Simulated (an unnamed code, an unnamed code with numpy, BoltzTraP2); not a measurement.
**Strain and the band edges of SnSeS**

Aim: how do the band edges of SnSeS move and split under small strains? The cell was relaxed beforehand at this level; its volume lies 5.4 % under that of the starting entry.

Main program and level: unnamed code; DFT PBEsol, scalar-relativistic, plane waves, PAW.

Report form: the programs' logs are mostly left out.

### 1. The structure

Symmetry: P3m1, No. 156, trigonal system. Conventional cell: a = 3.734 Å, b = 3.734 Å, c = 6.110 Å, α = 90.00°, β = 90.00°, γ = 120.00°. Nearest to Sn lie 3 S at 2.60 Å and 3 Se at 2.69 Å. Se has 3 Sn at 2.69 Å nearest. Nearest to S lie 3 Sn at 2.60 Å. Farther neighbours and most contacts between anions are not listed.

### 2. Tighter thresholds

The runs that follow take small differences, which need a base closer to rest than an ordinary relaxation gives.

input.yaml

```yaml
crystal:
  lattice:
    - [3.733780705, -2.866e-07, 0.0]
    - [-1.8668901043, 3.233549086, 0.0]
    - [0.0, 0.0, 6.1099509225]
  atoms:
    - { symbol: Sn, position: [0.3333333333, 0.6666666667, 0.0078224781] }
    - { symbol: Se, position: [0.0, 0.0, 0.745589343] }
    - { symbol: S, position: [0.6666666667, 0.3333333333, 0.2465891789] }
kpoints:
  mp_grid: { grid: [9, 9, 4] }
hamiltonian:
  xc: pbesol
scf:
  occupations: { method: fixed }
output:
  forces: true
  stress: true
  eigenvalues: true
relax:
  adjacent_minimum: "off"
  f_tol: 0.001
  max_steps: 60
  cell: { stress_tol: 0.01 }
```

Command:

```bash
> dft run input.yaml --threads 2 --pin off --max-ram 5120MiB --backend cpu --events-out ev --progress --plain --runs-dir out
```

It took 11 s on 2 threads of Intel Xeon Platinum 8488C (Sapphire Rapids), shared host; peak memory 0.49 GiB; 21 s of CPU time.

Little changed from the start: no atom moved by 0.005 Å and no cell edge by 0.1 %.

This step gave:

* free energy: -12259.9874 eV
* pressure: 0.001202 GPa
* energy per atom: -4086.6625 eV
* volume per atom: 24.58 Å³
* VBM k: 0, 0.1111, -0.25
* CBM k: 0, 0.4444, 0.25
* gap on the ground-state mesh: 0.8786 eV
* direct gap on the ground-state mesh: 1.316 eV

### 3. Curvature at the band edges

Central differences along 13 directions give the curvature at each extremum. Two step lengths are used, which the caption names.

input.yaml

```yaml
crystal:
  lattice:
    - [3.7337755923, -2.866e-07, 0.0]
    - [-1.8668875479, 3.2335446582, 0.0]
    - [0.0, 0.0, 6.1076939767]
  atoms:
    - { symbol: Sn, position: [0.3333333333, 0.6666666667, 0.0078451556] }
    - { symbol: Se, position: [0.0, 0.0, 0.7454971594] }
    - { symbol: S, position: [0.6666666667, 0.3333333333, 0.246658685] }
kpoints:
  mp_grid: { grid: [9, 9, 4] }
hamiltonian:
  xc: pbesol
scf:
  occupations: { method: gaussian, width: 0.01 }
  n_extra_bands: 9
output:
  eigenvalues: true
  eigenstates:
    kpoints:
      - [0.0, 0.461135417, 0.340351565]
      - [0.004753991, 0.458758421, 0.340351565]
      - [0.0, 0.465252493, 0.340351565]
      - [0.0, 0.461135417, 0.348128122]
      - [0.003361579, 0.46236584, 0.340351565]
      - [0.003361579, 0.456543414, 0.340351565]
      - [0.003361579, 0.459454627, 0.345850421]
      - [0.003361579, 0.459454627, 0.334852708]
      [... 257 more points cut here ...]
checkpoint:
  read: start.run
  write: ck
  compress: false
  write_wavefunctions: false
  write_every: 100000
```

It took 13 s on 2 threads; peak memory 0.56 GiB.

This step gave:

```yaml
gap: 0.7946 eV
least_direct_gap_at_the_extrema: 1.316 eV
```

Principal masses from central differences at 0.008 and 0.03 1/Å; none where several bands meet, where no mass tensor could be fitted or where the gap at the point is too small for a parabola. Band extrema:

```tsv
band	point	k1	k2	k3	valleys in the zone	degeneracy	E - E_VBM (eV)	direct gap there (eV)	m1 (m_e)	m2 (m_e)	m3 (m_e)	DOS mass of one valley (m_e)	conductivity mass (m_e)	non-parabolicity (1/eV)
conduction	(0,0.46,0.34)	0	0.4611	0.3404	6	1	0.7946	1.382	0.203	0.455	0.66	0.394	0.348	-
conduction	Γ	0	0	0	1	1	1.23	1.316	0.129	0.129	0.162	0.139	0.138	-
conduction	K	0.3333	0.3333	0	2	1	1.448	2.929	0.445	0.888	0.888	0.705	0.667	-
valence	(0,0.09,-0.25)	0	0.0853	-0.2466	6	1	0	2.28	0.262	1.29	13.8	1.67	0.644	-
valence	A	0	0	-0.5	1	2	-0.0065	2.485	-	-	-	-	-	-
```

The refined gap is 0.795 eV, 84 meV under the value on the ground-state mesh, which misses an extremum.

### 4. Strained cell: uniform, +0.5 %

Uniform scaling of the cell gives the volume potentials and the stiffness against it.

The cell differs from the one that the last finished run ended in (a 3.734 → 3.752 Å, b 3.734 → 3.752 Å, c 6.108 → 6.138 Å).

input.yaml

```yaml
crystal:
  lattice:
    - [3.7524444702, -2.88e-07, 0.0]
    - [-1.8762219857, 3.2497123815, 0.0]
    - [0.0, 0.0, 6.1382324466]
  atoms:
    - { symbol: Sn, position: [0.3333333333, 0.6666666667, 0.0078451556] }
    - { symbol: Se, position: [0.0, 0.0, 0.7454971594] }
    - { symbol: S, position: [0.6666666667, 0.3333333333, 0.246658685] }
kpoints:
  mp_grid: { grid: [6, 6, 4] }
hamiltonian:
  xc: pbesol
scf:
  occupations: { method: gaussian, width: 0.01 }
  n_extra_bands: 6
output:
  forces: true
  stress: true
  eigenvalues: true
  eigenstates:
    kpoints:
      - [-0.461135417, 0.461135417, -0.340351565]
      - [0.0, -0.461135417, -0.340351565]
      - [-0.461135417, 0.0, 0.340351565]
      - [0.0, 0.0, 0.0]
      - [0.333333333, 0.333333333, 0.0]
      - [-0.085349286, 0.085349286, 0.24661824]
      - [0.0, -0.085349286, 0.24661824]
      - [-0.085349286, 0.0, -0.24661824]
  write_potential: true
  volumetric_format: npy
relax:
  adjacent_minimum: "off"
  f_tol: 0.002
  max_steps: 30
```

Run time: 7.5 s. Hardware: 2 threads; peak memory 0.47 GiB; 14 s of CPU time.

Step by step:

```tsv
step	energy less that of the first step (eV)	largest force component (eV/Å)
1	0.0000	0.1518
2	0.0054	0.3325
3	-0.0021	0.0024
4	-0.0021	0.0006
```

Relaxation step 2 was tried and not accepted.

The run keeps the 6 symmetry operations that it works with, so distortions that break them were not tested.

The atoms that moved most (Å):

```tsv
atom	dx	dy	dz	length
Se2	0.000	0.000	0.015	0.015
S3	0.000	0.000	-0.014	0.014
```

Final coordinates:

```
Sn Se S
1.0
     3.75244    0.00000    0.00000
    -1.87622    3.24971    0.00000
     0.00000    0.00000    6.13823
Sn Se S
1 1 1
Direct
  0.33333 0.66667 0.00776
  0.00000 0.00000 0.74790
  0.66667 0.33333 0.24434
```

From the run's Fermi level; bands 1 to 18 are filled. Levels at the listed points:

```tsv
k1	k2	k3	band 16 (eV)	band 17 (eV)	band 18 (eV)	band 19 (eV)	band 20 (eV)	band 21 (eV)
-0.4611	0.4611	-0.3404	-2.653	-1.304	-1.004	0.3806	3.807	5.046
0	-0.4611	-0.3404	-2.653	-1.304	-1.004	0.3806	3.807	5.046
-0.4611	0	0.3404	-2.653	-1.304	-1.004	0.3806	3.807	5.046
0	0	0	-0.6353	-0.5399	-0.5399	0.7555	2.726	4.399
0.3333	0.3333	0	-3.738	-2.005	-1.835	1.072	5.923	6.014
-0.0853	0.0853	0.2466	-1.479	-0.864	-0.4555	1.783	3.155	4.304
0	-0.0853	0.2466	-1.479	-0.864	-0.4555	1.783	3.155	4.304
-0.0853	0	-0.2466	-1.479	-0.864	-0.4555	1.783	3.155	4.304
```

The pressure is -0.46 GPa.

First to last step the energy falls by 0.002 eV; the largest move, 0.015 Å, is that of Se2.

### 5. Strained cell: uniform, -0.5 %

The opposite sign, so that central differences cancel the even orders.

The cell differs from the one that the last finished run ended in (a 3.752 → 3.715 Å, b 3.752 → 3.715 Å, c 6.138 → 6.077 Å).

input.yaml: that of step 4 with these lines changed.

```diff
@@ -2,5 +2,5 @@
   lattice:
-    - [3.7524444702, -2.88e-07, 0.0]
-    - [-1.8762219857, 3.2497123815, 0.0]
-    - [0.0, 0.0, 6.1382324466]
+    - [3.7151067143, -2.852e-07, 0.0]
+    - [-1.8575531102, 3.217376935, 0.0]
+    - [0.0, 0.0, 6.0771555068]
   atoms:
```

Wall time 7 s (2 threads); peak memory 0.46 GiB; 13 s of CPU time.

Step by step:

```tsv
step	energy less that of the first step (eV)	largest force component (eV/Å)
1	0.0000	0.1333
2	0.0037	0.2815
3	-0.0016	0.0103
4	-0.0016	0.0020
```

Relaxation step 2 was tried and not accepted.

The run keeps the 6 symmetry operations that it works with, so distortions that break them were not tested.

The atoms that moved most (Å):

```tsv
atom	dx	dy	dz	length
Se2	0.000	0.000	-0.012	0.012
S3	0.000	0.000	0.012	0.012
```

The relaxed structure:

```xyz
3
Lattice="3.7151 0.0000 0.0000 -1.8576 3.2174 0.0000 0.0000 0.0000 6.0772" Properties=species:S:1:pos:R:3 pbc="T T T"
Sn    0.0000    2.1449    0.0477
Se    0.0000    0.0000    4.5180
S     1.8576    1.0725    1.5114
```

From the run's Fermi level; bands 1 to 18 are filled. Levels at the listed points:

```tsv
k1	k2	k3	band 16 (eV)	band 17 (eV)	band 18 (eV)	band 19 (eV)	band 20 (eV)	band 21 (eV)
-0.4611	0.4611	-0.3404	-2.769	-1.407	-1.051	0.331	3.778	4.923
0	-0.4611	-0.3404	-2.769	-1.407	-1.051	0.331	3.778	4.923
-0.4611	0	0.3404	-2.769	-1.407	-1.051	0.331	3.778	4.923
0	0	0	-0.689	-0.5148	-0.5148	0.8263	2.797	4.465
0.3333	0.3333	0	-3.847	-2.186	-2.005	0.9498	5.897	5.97
-0.0853	0.0853	0.2466	-1.561	-0.8633	-0.4261	1.899	3.234	4.365
0	-0.0853	0.2466	-1.561	-0.8633	-0.4261	1.899	3.234	4.365
-0.0853	0	-0.2466	-1.561	-0.8633	-0.4261	1.899	3.234	4.365
```

The pressure is 0.65 GPa.

From the first step to the last the energy fell by 0.002 eV, and the largest move was 0.012 Å (Se2 and 1 other atom alike).

### 6. Strained cell: along x, +0.5 %

A stretch along x gives the potentials and stresses for that axis.

The cell differs from the one that the last finished run ended in (a 3.715 → 3.752 Å, b 3.715 → 3.738 Å, c 6.077 → 6.108 Å).

input.yaml: that of step 5 with these lines changed.

```diff
@@ -2,5 +2,5 @@
   lattice:
-    - [3.7151067143, -2.852e-07, 0.0]
-    - [-1.8575531102, 3.217376935, 0.0]
-    - [0.0, 0.0, 6.0771555068]
+    - [3.7524444702, -2.866e-07, 0.0]
+    - [-1.8762219857, 3.2335446582, 0.0]
+    - [0.0, 0.0, 6.1076939767]
   atoms:
```

Run time: 12 s. Hardware: 2 threads; peak memory 0.5 GiB; 22 s of CPU time.

Hardly anything moved in the relaxation; the energy changed by under 0.2 meV an atom.

From the run's Fermi level; bands 1 to 18 are filled. Levels at the listed points:

```tsv
k1	k2	k3	band 16 (eV)	band 17 (eV)	band 18 (eV)	band 19 (eV)	band 20 (eV)	band 21 (eV)
-0.4611	0.4611	-0.3404	-2.679	-1.326	-1.004	0.3804	3.818	5.019
0	-0.4611	-0.3404	-2.672	-1.329	-1.039	0.3513	3.777	5.027
-0.4611	0	0.3404	-2.679	-1.326	-1.004	0.3804	3.818	5.019
0	0	0	-0.6326	-0.5471	-0.5184	0.7739	2.746	4.396
0.3333	0.3333	0	-3.759	-2.058	-1.885	1.036	5.931	6.016
-0.0853	0.0853	0.2466	-1.496	-0.8597	-0.4378	1.821	3.183	4.308
0	-0.0853	0.2466	-1.494	-0.8575	-0.4587	1.816	3.162	4.36
-0.0853	0	-0.2466	-1.496	-0.8597	-0.4378	1.821	3.183	4.308
```

### 7. Strained cell: along x, -0.5 %

The same strain reversed: the difference of the two runs gives the linear term.

The cell differs from the one that the last finished run ended in (a 3.752 → 3.715 Å, b 3.738 → 3.729 Å, γ 120.1 → 119.9°).

input.yaml: that of step 6 with these lines changed.

```diff
@@ -2,4 +2,4 @@
   lattice:
-    - [3.7524444702, -2.866e-07, 0.0]
-    - [-1.8762219857, 3.2335446582, 0.0]
+    - [3.7151067143, -2.866e-07, 0.0]
+    - [-1.8575531102, 3.2335446582, 0.0]
     - [0.0, 0.0, 6.1076939767]
```

Run time: 8.9 s. Hardware: 2 threads; peak memory 0.5 GiB.

No atom moved by 0.005 Å in the relaxation.

From the run's Fermi level; bands 1 to 18 are filled. Levels at the listed points:

```tsv
k1	k2	k3	band 16 (eV)	band 17 (eV)	band 18 (eV)	band 19 (eV)	band 20 (eV)	band 21 (eV)
-0.4611	0.4611	-0.3404	-2.739	-1.382	-1.048	0.3332	3.77	4.951
0	-0.4611	-0.3404	-2.748	-1.38	-1.012	0.3631	3.813	4.943
-0.4611	0	0.3404	-2.739	-1.382	-1.048	0.3332	3.77	4.951
0	0	0	-0.6924	-0.534	-0.5048	0.8092	2.778	4.421
0.3333	0.3333	0	-3.824	-2.129	-1.951	0.9904	5.888	5.968
-0.0853	0.0853	0.2466	-1.542	-0.8651	-0.4423	1.862	3.206	4.361
0	-0.0853	0.2466	-1.545	-0.869	-0.4204	1.867	3.228	4.311
-0.0853	0	-0.2466	-1.542	-0.8651	-0.4423	1.862	3.206	4.361
```

### 8. Strained cell: along z, +0.5 %

A stretch along z gives the potentials and stresses for that axis.

The cell differs from the one that the last finished run ended in (a 3.715 → 3.734 Å, c 6.108 → 6.138 Å; other edges change by under 0.2 %).

input.yaml: that of step 7 with these lines changed.

```diff
@@ -2,5 +2,5 @@
   lattice:
-    - [3.7151067143, -2.866e-07, 0.0]
-    - [-1.8575531102, 3.2335446582, 0.0]
-    - [0.0, 0.0, 6.1076939767]
+    - [3.7337755923, -2.866e-07, 0.0]
+    - [-1.8668875479, 3.2335446582, 0.0]
+    - [0.0, 0.0, 6.1382324466]
   atoms:
```

Elapsed: 6.9 s, on 2 threads; peak memory 0.46 GiB; 13 s of CPU time.

From the run's Fermi level; bands 1 to 18 are filled. Levels at the listed points:

```tsv
k1	k2	k3	band 16 (eV)	band 17 (eV)	band 18 (eV)	band 19 (eV)	band 20 (eV)	band 21 (eV)
-0.4611	0.4611	-0.3404	-2.709	-1.35	-1.015	0.3624	3.797	4.981
0	-0.4611	-0.3404	-2.709	-1.35	-1.015	0.3624	3.797	4.981
-0.4611	0	0.3404	-2.709	-1.35	-1.015	0.3624	3.797	4.981
0	0	0	-0.6865	-0.5183	-0.5183	0.7997	2.767	4.431
0.3333	0.3333	0	-3.794	-2.066	-1.891	1.037	5.89	5.976
-0.0853	0.0853	0.2466	-1.518	-0.8631	-0.4375	1.837	3.201	4.332
0	-0.0853	0.2466	-1.518	-0.8631	-0.4375	1.837	3.201	4.332
-0.0853	0	-0.2466	-1.518	-0.8631	-0.4375	1.837	3.201	4.332
```

The relaxation ends 0.2 meV an atom lower, with a largest force component of 6.6e-4 eV/Å.

### 9. Strained cell: along z, -0.5 %

The cell differs from the one that the last finished run ended in (c 6.138 → 6.077 Å).

input.yaml: that of step 8 with these lines changed.

```diff
@@ -4,3 +4,3 @@
     - [-1.8668875479, 3.2335446582, 0.0]
-    - [0.0, 0.0, 6.1382324466]
+    - [0.0, 0.0, 6.0771555068]
   atoms:
```

Wall time 7 s (2 threads); peak memory 0.47 GiB; 13 s of CPU time.

From the run's Fermi level; bands 1 to 18 are filled. Levels at the listed points:

```tsv
k1	k2	k3	band 16 (eV)	band 17 (eV)	band 18 (eV)	band 19 (eV)	band 20 (eV)	band 21 (eV)
-0.4611	0.4611	-0.3404	-2.712	-1.36	-1.04	0.3501	3.79	4.988
0	-0.4611	-0.3404	-2.712	-1.36	-1.04	0.3501	3.79	4.988
-0.4611	0	0.3404	-2.712	-1.36	-1.04	0.3501	3.79	4.988
0	0	0	-0.6381	-0.5369	-0.5369	0.7817	2.756	4.431
0.3333	0.3333	0	-3.79	-2.123	-1.947	0.9875	5.932	6.008
-0.0853	0.0853	0.2466	-1.523	-0.8645	-0.4446	1.844	3.188	4.336
0	-0.0853	0.2466	-1.523	-0.8645	-0.4446	1.844	3.188	4.336
-0.0853	0	-0.2466	-1.523	-0.8645	-0.4446	1.844	3.188	4.336
```

### 10. Deformation potentials

Levels of different cells share no zero. Differences between bands need none; single edges are taken against the potential at the nuclei and a deep semicore band.

This step: DFT PBEsol, scalar-relativistic, plane waves, PAW (unnamed code with numpy post-processing).

Numbers from this step:

```yaml
modulus_for_uniform_scaling_voigt: 37 GPa
conduction_volume_potential: 0.061 eV, from the deepest semicore band
valence_volume_potential: -2.57 eV, from the deepest semicore band
longitudinal_constants: 112.1, 112.1, 14.7 GPa, along x, y and z of the run's Cartesian frame, ions relaxed
effective_acoustic_potentials: 1.97, 2.95 eV, electrons and holes, as the scattering model takes them: the volume part, with a shear part where a uniaxial potential or b and d were obtained; below cubic symmetry the r.m.s. over the strain directions that were run, each counted once
bulk_modulus: 14.1 GPa
volume_deformation_potential_of_the_gap: 2.631 eV, dE_gap/dlnV
pressure_coefficient_of_the_gap: -57.2 meV/GPa
```

Central differences at +-0.005; hydro per unit volume strain; mean over a degenerate set; potential at the nuclei: smooth potential under a Gaussian of 0.2 Å, mean over atoms; neither reference gives absolute potentials. Deformation, by row:

```tsv
strain	band	point	kx (Å⁻¹)	ky (Å⁻¹)	kz (Å⁻¹)	dE/d(strain), from the electrostatic potential at the nuclei (eV)	the same from the deepest semicore band (eV)	lowest branch less the mean (eV)	highest branch less the mean (eV)
hydro	conduction	(0,0.46,0.34)	-0.776	0.448	-0.35	-0.057	0.061	-	-
hydro	conduction	Γ	0	0	0	-4.069	-3.951	-	-
hydro	conduction	K	-1.122	0	0	2.374	2.492	-	-
hydro	valence	(0,0.09,-0.25)	-0.144	0.083	0.254	-2.688	-2.57	-	-
xx	conduction	(0,0.46,0.34)	-0.776	0.448	-0.35	1.829	2.084	-	-
xx	conduction	(0,0.46,0.34)	0	-0.896	-0.35	-4.073	-3.818	-	-
xx	conduction	Γ	0	0	0	-6.425	-6.17	-	-
xx	conduction	K	-1.122	0	0	1.642	1.896	-	-
xx	valence	(0,0.09,-0.25)	-0.144	0.083	0.254	-2.443	-2.189	-	-
xx	valence	(0,0.09,-0.25)	0	-0.166	0.254	-6.728	-6.474	-	-
zz	conduction	(0,0.46,0.34)	-0.776	0.448	-0.35	0.118	0.046	-	-
zz	conduction	Γ	0	0	0	0.685	0.613	-	-
zz	conduction	K	-1.122	0	0	3.85	3.777	-	-
zz	valence	(0,0.09,-0.25)	-0.144	0.083	0.254	-0.411	-0.484	-	-
```

One per cent more volume, by uniform scaling, moves the gap of 0.79 eV by +26 meV.

### 11. What came out

```json
{
  "modulus for uniform scaling (Voigt)": "37 GPa",
  "conduction volume potential": "0.061 eV, from the deepest semicore band",
  "valence volume potential": "-2.57 eV, from the deepest semicore band",
  "longitudinal constants": "112.1, 112.1, 14.7 GPa, along x, y and z of the run's Cartesian frame, ions relaxed",
  "effective acoustic potentials": "1.97, 2.95 eV, electrons and holes, as the scattering model takes them: the volume part, with a shear part where a uniaxial potential or b and d were obtained; below cubic symmetry the r.m.s. over the strain directions that were run, each counted once",
  "bulk modulus": "14.1 GPa",
  "volume deformation potential of the gap": "2.631 eV, dE_gap/dlnV",
  "pressure coefficient of the gap": "-57.2 meV/GPa"
}
```

The gap changes by 2.63 eV per unit of uniform volume strain, and by -57 meV per GPa of hydrostatic pressure. Uniform shrinking of the cell narrows the gap. Pressure strains the axes unevenly, the soft one most, so the pressure coefficient follows from the strain along each axis and is not the volume potential over the bulk modulus. Differences between bands need no reference. Shifts of a single edge depend on the reference, and neither one used here is absolute. Spin–orbit coupling is left out, which can shift and split bands of the heavier elements. A valley off the symmetry points is so flat that its masses mean little at room temperature. Below cubic symmetry pressure strains the axes unequally, so the pressure coefficient is built from the potentials along the axes and differs from −a/B.

[Launcher and loader lines and one remark on files are left out of these logs.]

[Logs are printed without paths, hosts, clocks, repeated set-up lines and the standing remarks that a program may print on its own settings, such as how far it seeks lower states.]

[Hosts, paths, dates, database ids (printed as entryN), source tags and the programs' standing remarks are cut or masked in the printed files.]
